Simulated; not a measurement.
## Magnetic state of MnF3 from several starts

A self-consistent run ends on one state, which hangs on the start. Several orders of MnF3 are therefore started and their energies compared.

Calculated with an electronic-structure code; LDA with U = 4 eV on Mn d; plane-wave spin-polarised DFT, collinear, default PAW files, self-consistent single point.

Most raw output is cut from this account.

### 1. Starting point

The structure is monoclinic, space group P2/m (No. 10). Conventional cell: a = 5.329 Å, b = 3.829 Å, c = 5.363 Å, α = 90.00°, β = 90.01°, γ = 90.00°. Mn has 6 F at 1.91 to 1.92 Å nearest. Nearest to Mn lie 6 F at 1.90 to 1.91 Å. Nearest to F lie 2 Mn at 1.91 Å. Nearest to F lie 2 Mn at 1.90 to 1.92 Å. Nearest to F lie 2 Mn at 1.91 to 1.92 Å. Nearest to F lie 2 Mn at 1.91 Å. Farther neighbours and most contacts between anions are not listed.

### 2. Start 1: ferro ++

A self-consistent run from these starting moments shows which magnetic state they lead to.

All moments start parallel, the simplest order.

Input file input.yaml:

```yaml
crystal:
  lattice:
    - [5.3287367692, 0.0, 0.0]
    - [0.0, 3.82871744, 0.0]
    - [-0.0009099417, 0.0, 5.362995982]
  atoms:
    - { symbol: Mn, position: [0.0, 0.5, 0.5], spin: 4.5 }
    - { symbol: Mn, position: [0.5, 0.5, 0.0], spin: 4.5 }
    - { symbol: F, position: [0.0, 0.0, 0.5] }
    - { symbol: F, position: [0.78905626, 0.5, 0.79111172] }
    - { symbol: F, position: [0.70938645, 0.5, 0.28968939] }
    - { symbol: F, position: [0.5, 0.0, 0.0] }
    - { symbol: F, position: [0.29061355, 0.5, 0.71031061] }
    - { symbol: F, position: [0.21094374, 0.5, 0.20888828] }
magnetization:
  spin_polarized: true
kpoints:
  mp_grid: { grid: [6, 8, 6] }
hamiltonian:
  xc: lda
  hubbard:
    sites: [{ species: Mn, l: d, u_eff: 4.0 }]
    projectors: ortho-atomic
scf:
  occupations: { method: fermi_dirac, width: 0.05 }
checkpoint:
  write: ground.run
  compress: false
  write_wavefunctions: false
  write_every: 100000
```

The run is started by

```bash
$ dft run input.yaml --threads 4 --pin off --max-ram 8192MiB --backend cpu --events-out ev --progress --plain --runs-dir out
```

Run time: 3.4 min. Hardware: 4 threads of Arm Neoverse V2, shared host; peak memory 2.8 GiB; 13 min of CPU time.

Site moment by atom:

```csv
atom,site moment (μB)
Mn1,3.46
Mn2,3.41
F3,0.00
F4,0.00
F5,0.00
F6,0.00
F7,0.00
F8,0.00
```

The run ends ferromagnetic, with moments up to 3.46 μB.

### 3. Start 2: antiferro +−

Now an order with opposed moments, at the same cutoff and smearing.

To compare like with like, the orbital state of the lowest run so far is carried over.

Input file input.yaml:

```yaml
crystal:
  lattice:
    - [5.3287367692, 0.0, 0.0]
    - [0.0, 3.82871744, 0.0]
    - [-0.0009099417, 0.0, 5.362995982]
  atoms:
    - { symbol: Mn, position: [0.0, 0.5, 0.5], spin: 4.5 }
    - { symbol: Mn, position: [0.5, 0.5, 0.0], spin: -4.5 }
    - { symbol: F, position: [0.0, 0.0, 0.5] }
    - { symbol: F, position: [0.78905626, 0.5, 0.79111172] }
    - { symbol: F, position: [0.70938645, 0.5, 0.28968939] }
    - { symbol: F, position: [0.5, 0.0, 0.0] }
    - { symbol: F, position: [0.29061355, 0.5, 0.71031061] }
    - { symbol: F, position: [0.21094374, 0.5, 0.20888828] }
magnetization:
  spin_polarized: true
kpoints:
  mp_grid: { grid: [6, 8, 6] }
hamiltonian:
  xc: lda
  hubbard:
    occupation_matrices:
      a0_more:
        matrix:
          - [0.9113, -0.0606, 0.0, -0.1012, 0.0]
          - [-0.0606, 0.7793, 0.0, 0.0525, 0.0]
          - [0.0, 0.0, 0.9962, 0.0, 0.0]
          - [-0.1012, 0.0525, 0.0, 0.7855, 0.0]
          - [0.0, 0.0, 0.0, 0.0, 0.9962]
      a0_less:
        matrix:
          - [0.0956, 0.0192, 0.0, 0.0395, 0.0]
          - [0.0192, 0.1573, 0.0, -0.0132, 0.0]
          - [0.0, 0.0, 0.0696, 0.0, -0.0007]
          - [0.0395, -0.0132, 0.0, 0.1414, 0.0]
          - [0.0, 0.0, -0.0007, 0.0, 0.0698]
      a1_more:
        matrix:
          - [0.9102, 0.0706, 0.0, -0.0963, 0.0]
          - [0.0706, 0.7446, 0.0, -0.0577, 0.0]
          - [0.0, 0.0, 0.996, 0.0, 0.0]
          - [-0.0963, -0.0577, 0.0, 0.7906, 0.0]
          - [0.0, 0.0, 0.0, 0.0, 0.996]
      a1_less:
        matrix:
          - [0.1005, -0.0204, 0.0, 0.0389, 0.0]
          - [-0.0204, 0.1665, 0.0, 0.0139, 0.0]
          - [0.0, 0.0, 0.0726, 0.0, 0.0008]
          - [0.0389, 0.0139, 0.0, 0.1456, 0.0]
          - [0.0, 0.0, 0.0008, 0.0, 0.0728]
    sites:
      - { site: 0, l: d, u_eff: 4.0, starting_ns: [{ spin: up, occupation_matrix: a0_more }, { spin: down, occupation_matrix: a0_less }] }
      - { site: 1, l: d, u_eff: 4.0, starting_ns: [{ spin: up, occupation_matrix: a1_less }, { spin: down, occupation_matrix: a1_more }] }
    projectors: ortho-atomic
scf:
  occupations: { method: fermi_dirac, width: 0.05 }
  lower_state_search: "off"
checkpoint:
  write: ground.run
  compress: false
  write_wavefunctions: false
  write_every: 100000
output:
  write_density: true
  write_potential: true
  elf: true
  volumetric_format: npy
```

The job ended after 51 s (4 threads; peak memory 1.1 GiB; 3.2 min of CPU time).

Site moment by atom:

```csv
atom,site moment (μB)
Mn1,3.55
Mn2,-3.09
F3,-0.02
F4,0.03
F5,0.02
F6,-0.04
F7,0.02
F8,0.03
```

The run ends ferrimagnetic, with moments up to 3.55 μB, 71.7 meV an atom above the first run in free energy.

Spin density in the ac plane at fractional y = 0.500, with atoms of Mn and F within 0.2 Å of it.

Values in e/Å³, 15 rows by 15 columns, each cell a mean:
```
 0.0  0.0  0.0  0.0  0.0 -0.3 -1.4 -3.8 -2.6 -0.3 -0.1  0.0  0.0  0.0  0.0
 0.0  0.0  0.0  0.0  0.0 -0.1 -0.2 -0.8 -0.7 -0.1  0.0  0.0  0.0  0.0  0.0
 0.0  0.0  0.0  0.0  0.0  0.0  0.0 -0.1 -0.1  0.0  0.0  0.1  0.1  0.0  0.0
 0.0  0.0  0.0  0.0  0.1  0.0  0.0  0.0  0.0  0.0  0.0  0.0  0.1  0.1  0.0
 0.1  0.1  0.0  0.0  0.1  0.0  0.0  0.0  0.0  0.0  0.0  0.0  0.0  0.0  0.1
 1.2  0.5  0.1  0.0  0.0  0.0  0.0  0.0  0.0  0.0  0.0  0.0  0.0  0.2  0.8
 5.3  2.0  0.3  0.0  0.0  0.0  0.0  0.0  0.0  0.0  0.0  0.0  0.1  0.8  3.7
 7.0  2.7  0.5  0.1  0.0  0.0  0.0  0.0  0.0  0.0  0.0  0.0  0.1  1.0  4.6
 2.7  1.1  0.2  0.0  0.0  0.0  0.0  0.0  0.0  0.0  0.0  0.0  0.1  0.4  1.8
 0.4  0.2  0.0  0.0  0.0  0.0  0.0  0.0  0.0  0.0  0.0  0.0  0.0  0.1  0.3
 0.0  0.0  0.0  0.0  0.0  0.0  0.0  0.0  0.0  0.0  0.1  0.0  0.0  0.0  0.0
 0.0  0.0  0.1  0.1  0.1  0.0  0.0 -0.1  0.0  0.0  0.1  0.0  0.0  0.0  0.0
 0.0  0.0  0.0  0.1  0.1  0.0 -0.1 -0.4 -0.2  0.0  0.0  0.0  0.0  0.0  0.0
 0.0  0.0  0.0  0.0  0.0 -0.1 -0.5 -2.2 -1.5 -0.4 -0.1  0.0  0.0  0.0  0.0
 0.0  0.0  0.0  0.0  0.0 -0.3 -2.0 -5.8 -4.5 -1.1 -0.1  0.0  0.0  0.0  0.0
```
Columns run along a (5.3 Å), rows up along c (5.4 Å). Atoms in or near the plane, at fractional coordinates: Mn at (0.00, 0.50), Mn at (0.50, 0.00), F at (0.79, 0.79), F at (0.71, 0.29), F at (0.29, 0.71), F at (0.21, 0.21).

Valence density in the ac plane at fractional y = 0.500, with atoms of Mn and F within 0.2 Å of it. It is the smooth field of the valence electrons, not physical close to the nuclei.

Values in e/Å³, 15 rows by 15 columns, each cell a mean:
```
 0  0  0  0  0  1  6 15 12  3  1  1  1  0  0
 0  0  0  0  1  1  2  3  3  1  1  3  4  1  0
 0  0  0  1  3  2  1  0  0  1  2  9 10  4  1
 0  0  1  5 10  6  1  0  0  0  2  8  9  3  1
 0  0  1  5 11  7  2  0  0  0  1  2  2  1  1
 4  2  1  2  3  2  1  0  0  0  0  0  0  1  3
18  7  1  0  1  0  0  0  0  0  0  0  0  3 12
23  9  1  0  0  0  0  0  0  0  0  0  0  3 16
 9  4  1  0  0  0  0  0  0  1  1  1  1  2  6
 1  1  1  1  1  0  0  0  0  2  7  6  2  1  1
 0  1  4  6  3  1  0  0  1  3 11 10  3  1  0
 0  1  7 12  6  1  0  0  1  2  5  5  1  0  0
 0  1  5  7  4  1  1  1  1  1  1  1  0  0  0
 0  0  1  2  1  1  3  9  7  2  0  0  0  0  0
 0  0  0  0  0  1  9 22 17  4  0  0  0  0  0
```
Columns run along a (5.3 Å), rows up along c (5.4 Å). Atoms in or near the plane, at fractional coordinates: Mn at (0.00, 0.50), Mn at (0.50, 0.00), F at (0.79, 0.79), F at (0.71, 0.29), F at (0.29, 0.71), F at (0.21, 0.21).

ELF in the ac plane at fractional y = 0.500, with atoms of Mn and F within 0.2 Å of it. It is the smooth field of the valence electrons, not physical close to the nuclei.

Ten even steps from '0' (0.01) to '9' (0.87), each cell a mean:
```
000002698325762
002442254268996
015887411387696
017868720487785
116868830279851
532789730024224
962256400000148
972011000232149
751110004787326
214774016988722
158897116866840
288587203788840
389785132367520
168862476311100
013312799610100
```
Columns run along a (5.3 Å), rows up along c (5.4 Å). Atoms in or near the plane, at fractional coordinates: Mn at (0.00, 0.50), Mn at (0.50, 0.00), F at (0.79, 0.79), F at (0.71, 0.29), F at (0.29, 0.71), F at (0.21, 0.21).

### 4. Order 3, typed as antiferro q=(1/2,1/2,0) +−+−

Wavevectors q are in fractions of the reciprocal vectors of the first cell as typed.

The shells start from the occupation matrices of the lowest run so far, in the hope that the orders share one orbital state.

This order needs a doubled cell of 16 atoms.

Input file input.yaml:

```yaml
crystal:
  lattice:
    - [10.6574735384, 0.0, 0.0]
    - [5.3287367692, 3.82871744, 0.0]
    - [-0.0009099417, 0.0, 5.362995982]
  atoms:
    - { symbol: Mn, position: [0.75, 0.5, 0.5], spin: 4.5 }
    - { symbol: Mn, position: [0.25, 0.5, 0.5], spin: -4.5 }
    - { symbol: Mn, position: [0.0, 0.5, 0.0], spin: 4.5 }
    - { symbol: Mn, position: [0.5, 0.5, 0.0], spin: -4.5 }
    - { symbol: F, position: [0.0, 0.0, 0.5] }
    - { symbol: F, position: [0.5, 0.0, 0.5] }
    - { symbol: F, position: [0.14452813, 0.5, 0.79111172] }
    - { symbol: F, position: [0.64452813, 0.5, 0.79111172] }
    - { symbol: F, position: [0.104693225, 0.5, 0.28968939] }
    - { symbol: F, position: [0.604693225, 0.5, 0.28968939] }
    - { symbol: F, position: [0.25, 0.0, 0.0] }
    - { symbol: F, position: [0.75, 0.0, 0.0] }
    - { symbol: F, position: [0.895306775, 0.5, 0.71031061] }
    - { symbol: F, position: [0.395306775, 0.5, 0.71031061] }
    - { symbol: F, position: [0.85547187, 0.5, 0.20888828] }
    - { symbol: F, position: [0.35547187, 0.5, 0.20888828] }
magnetization:
  spin_polarized: true
kpoints:
  mp_grid: { grid: [5, 10, 6] }
hamiltonian:
  xc: lda
  hubbard:
    occupation_matrices:
      a0_more:
        matrix:
          - [0.9113, -0.0606, 0.0, -0.1012, 0.0]
          - [-0.0606, 0.7793, 0.0, 0.0525, 0.0]
          - [0.0, 0.0, 0.9962, 0.0, 0.0]
          - [-0.1012, 0.0525, 0.0, 0.7855, 0.0]
          - [0.0, 0.0, 0.0, 0.0, 0.9962]
      a0_less:
        matrix:
          - [0.0956, 0.0192, 0.0, 0.0395, 0.0]
          - [0.0192, 0.1573, 0.0, -0.0132, 0.0]
          - [0.0, 0.0, 0.0696, 0.0, -0.0007]
          - [0.0395, -0.0132, 0.0, 0.1414, 0.0]
          - [0.0, 0.0, -0.0007, 0.0, 0.0698]
      a1_more:
        matrix:
          - [0.9102, 0.0706, 0.0, -0.0963, 0.0]
          - [0.0706, 0.7446, 0.0, -0.0577, 0.0]
          - [0.0, 0.0, 0.996, 0.0, 0.0]
          - [-0.0963, -0.0577, 0.0, 0.7906, 0.0]
          - [0.0, 0.0, 0.0, 0.0, 0.996]
      a1_less:
        matrix:
          - [0.1005, -0.0204, 0.0, 0.0389, 0.0]
          - [-0.0204, 0.1665, 0.0, 0.0139, 0.0]
          - [0.0, 0.0, 0.0726, 0.0, 0.0008]
          - [0.0389, 0.0139, 0.0, 0.1456, 0.0]
          - [0.0, 0.0, 0.0008, 0.0, 0.0728]
    sites:
      - { site: 0, l: d, u_eff: 4.0, starting_ns: [{ spin: up, occupation_matrix: a0_more }, { spin: down, occupation_matrix: a0_less }] }
      - { site: 1, l: d, u_eff: 4.0, starting_ns: [{ spin: up, occupation_matrix: a0_less }, { spin: down, occupation_matrix: a0_more }] }
      - { site: 2, l: d, u_eff: 4.0, starting_ns: [{ spin: up, occupation_matrix: a1_more }, { spin: down, occupation_matrix: a1_less }] }
      - { site: 3, l: d, u_eff: 4.0, starting_ns: [{ spin: up, occupation_matrix: a1_less }, { spin: down, occupation_matrix: a1_more }] }
    projectors: ortho-atomic
scf:
  occupations: { method: fermi_dirac, width: 0.05 }
  lower_state_search: "off"
checkpoint:
  write: ground.run
  compress: false
  write_wavefunctions: false
  write_every: 100000
```

Run time: 3.2 min. Hardware: 4 threads; peak memory 2.8 GiB; 13 min of CPU time.

Site moment by atom:

```csv
atom,site moment (μB)
Mn1,3.37
Mn2,-3.37
Mn3,3.32
Mn4,-3.32
F5,0.00
F6,0.00
F7,-0.04
F8,0.04
F9,0.04
F10,-0.04
F11,0.00
F12,0.00
F13,-0.02
F14,0.02
F15,-0.01
F16,0.01
```

The run ends antiferromagnetic, with moments up to 3.37 μB, 57.9 meV an atom above the first run in free energy.

### 5. Start 4: antiferro q=(1/2,0,0) +−+−

The shells start from the occupation matrices of the lowest run so far, in the hope that the orders share one orbital state.

The cell is doubled to 16 atoms to hold this order.

This run holds the same structure in another cell (b 6.562 → 3.829 Å, γ 35.7 → 90.0°).

input.yaml, the sections that differ from step 4:

```yaml
crystal:
  lattice:
    - [10.6574735384, 0.0, 0.0]
    - [0.0, 3.82871744, 0.0]
    - [-0.0009099417, 0.0, 5.362995982]
  atoms:
    - { symbol: Mn, position: [0.0, 0.5, 0.5], spin: 4.5 }
    - { symbol: Mn, position: [0.5, 0.5, 0.5], spin: -4.5 }
    - { symbol: Mn, position: [0.25, 0.5, 0.0], spin: 4.5 }
    - { symbol: Mn, position: [0.75, 0.5, 0.0], spin: -4.5 }
    - { symbol: F, position: [0.0, 0.0, 0.5] }
    - { symbol: F, position: [0.5, 0.0, 0.5] }
    - { symbol: F, position: [0.39452813, 0.5, 0.79111172] }
    - { symbol: F, position: [0.89452813, 0.5, 0.79111172] }
    - { symbol: F, position: [0.354693225, 0.5, 0.28968939] }
    - { symbol: F, position: [0.854693225, 0.5, 0.28968939] }
    - { symbol: F, position: [0.25, 0.0, 0.0] }
    - { symbol: F, position: [0.75, 0.0, 0.0] }
    - { symbol: F, position: [0.145306775, 0.5, 0.71031061] }
    - { symbol: F, position: [0.645306775, 0.5, 0.71031061] }
    - { symbol: F, position: [0.10547187, 0.5, 0.20888828] }
    - { symbol: F, position: [0.60547187, 0.5, 0.20888828] }
kpoints:
  mp_grid: { grid: [3, 8, 6] }
# magnetization, hamiltonian, scf, checkpoint: as in step 4
```

Wall time 51 s (4 threads); peak memory 1.7 GiB; 3.3 min of CPU time.

The run ends antiferromagnetic, with moments up to 3.44 μB, 24.1 meV an atom above the first run in free energy.

### 6. Energies of the orders

Lowest of the starts tried; no proof of the ground state. Ranking, by row:

```csv
typed order,final state,order kept,energy over the lowest (meV an atom),energy (meV a magnetic atom),largest moment (μB),net moment (μB a cell),atoms
ferro ++,ferromagnetic,yes,0,0,3.461,8,8
"antiferro q=(1/2,0,0) +-+-",antiferromagnetic,yes,24.08,96.32,3.441,0,16
"antiferro q=(1/2,1/2,0) +-+-",antiferromagnetic,yes,57.92,231.7,3.369,0,16
antiferro +-,ferrimagnetic,yes,71.65,286.6,3.547,0.597,8
```

### 7. Against a Heisenberg model

Couplings from a run on the lowest state (constrained moments), the nearest shells, then any above a tenth of the largest J:

```csv
pair,distance (Å),mean J (meV),range within the shell (meV)
Mn–Mn,3.78,20.3,0.0068
Mn–Mn,3.83,22.9,0.60
Mn–Mn,5.33,0.132,0.025
Mn–Mn,5.36,0.129,0.027
Mn–Mn,5.38,-0.00215,0
Mn–Mn,6.56,0.00353,0
Mn–Mn,6.59,0.0035,0
Mn–Mn,7.56,0.743,0.13
```

With E = −Σ J e·e over ordered pairs, summed pair by pair out to 11.93 Å, the orders cost (meV a magnetic atom):

```csv
typed order,self-consistent,from the couplings
ferro ++,0.0,0.0
"antiferro q=(1/2,0,0) +-+-",96.3,87.0
"antiferro q=(1/2,1/2,0) +-+-",231.7,178.3
antiferro +-,286.6,161.3
```

### 8. What came out

| Property | Result |
| --- | --- |
| lowest state found | ferromagnetic (typed ferro ++) |
| largest site moment in that state | 3.46 μB |
| net moment a cell in that state | 8 μB |
| next state | antiferromagnetic, 96.3 meV a magnetic atom higher |

In words: Of the runs that finished, the ferromagnetic state from the start «ferro ++» lies lowest, with moments up to 3.46 μB, 96 meV a magnetic atom below the next, an antiferromagnetic state. The couplings rank the orders otherwise than the self-consistent runs; why was not tested.

To bear in mind: The k meshes of the cells are not all equivalent, which blurs small differences. Only free energies at a smearing of 0.05 eV are compared; with states at the Fermi level the differences shift at zero width. Only 4 distinct end states were reached, which is no proof of the ground state: further patterns and wavevectors are not in the ranking. The cell is a computed entry of a database, at its computed volume; whether it is the phase that this substance takes at low temperature was not checked, so the results belong to this structure alone. This state has no gap, for one spin at least. Whether the real crystal is a metal was not checked: correlation or a distortion that this level or cell lacks can open a gap in such compounds, and a U can create order in a metal.

[Logs and program files are shortened in this print: banners, set-up blocks, solver, clock and traceback lines can be left out without a mark of their own.]

[Logs are printed without paths, hosts, clocks, repeated set-up lines and the standing remarks that a program may print on its own settings, such as how far it seeks lower states.]

[Hosts, paths, dates, database ids (printed as entryN), source tags and the programs' standing remarks are cut or masked in the printed files.]

[Where a cell is said to come from a database of computed structures, the database is the Materials Project.]
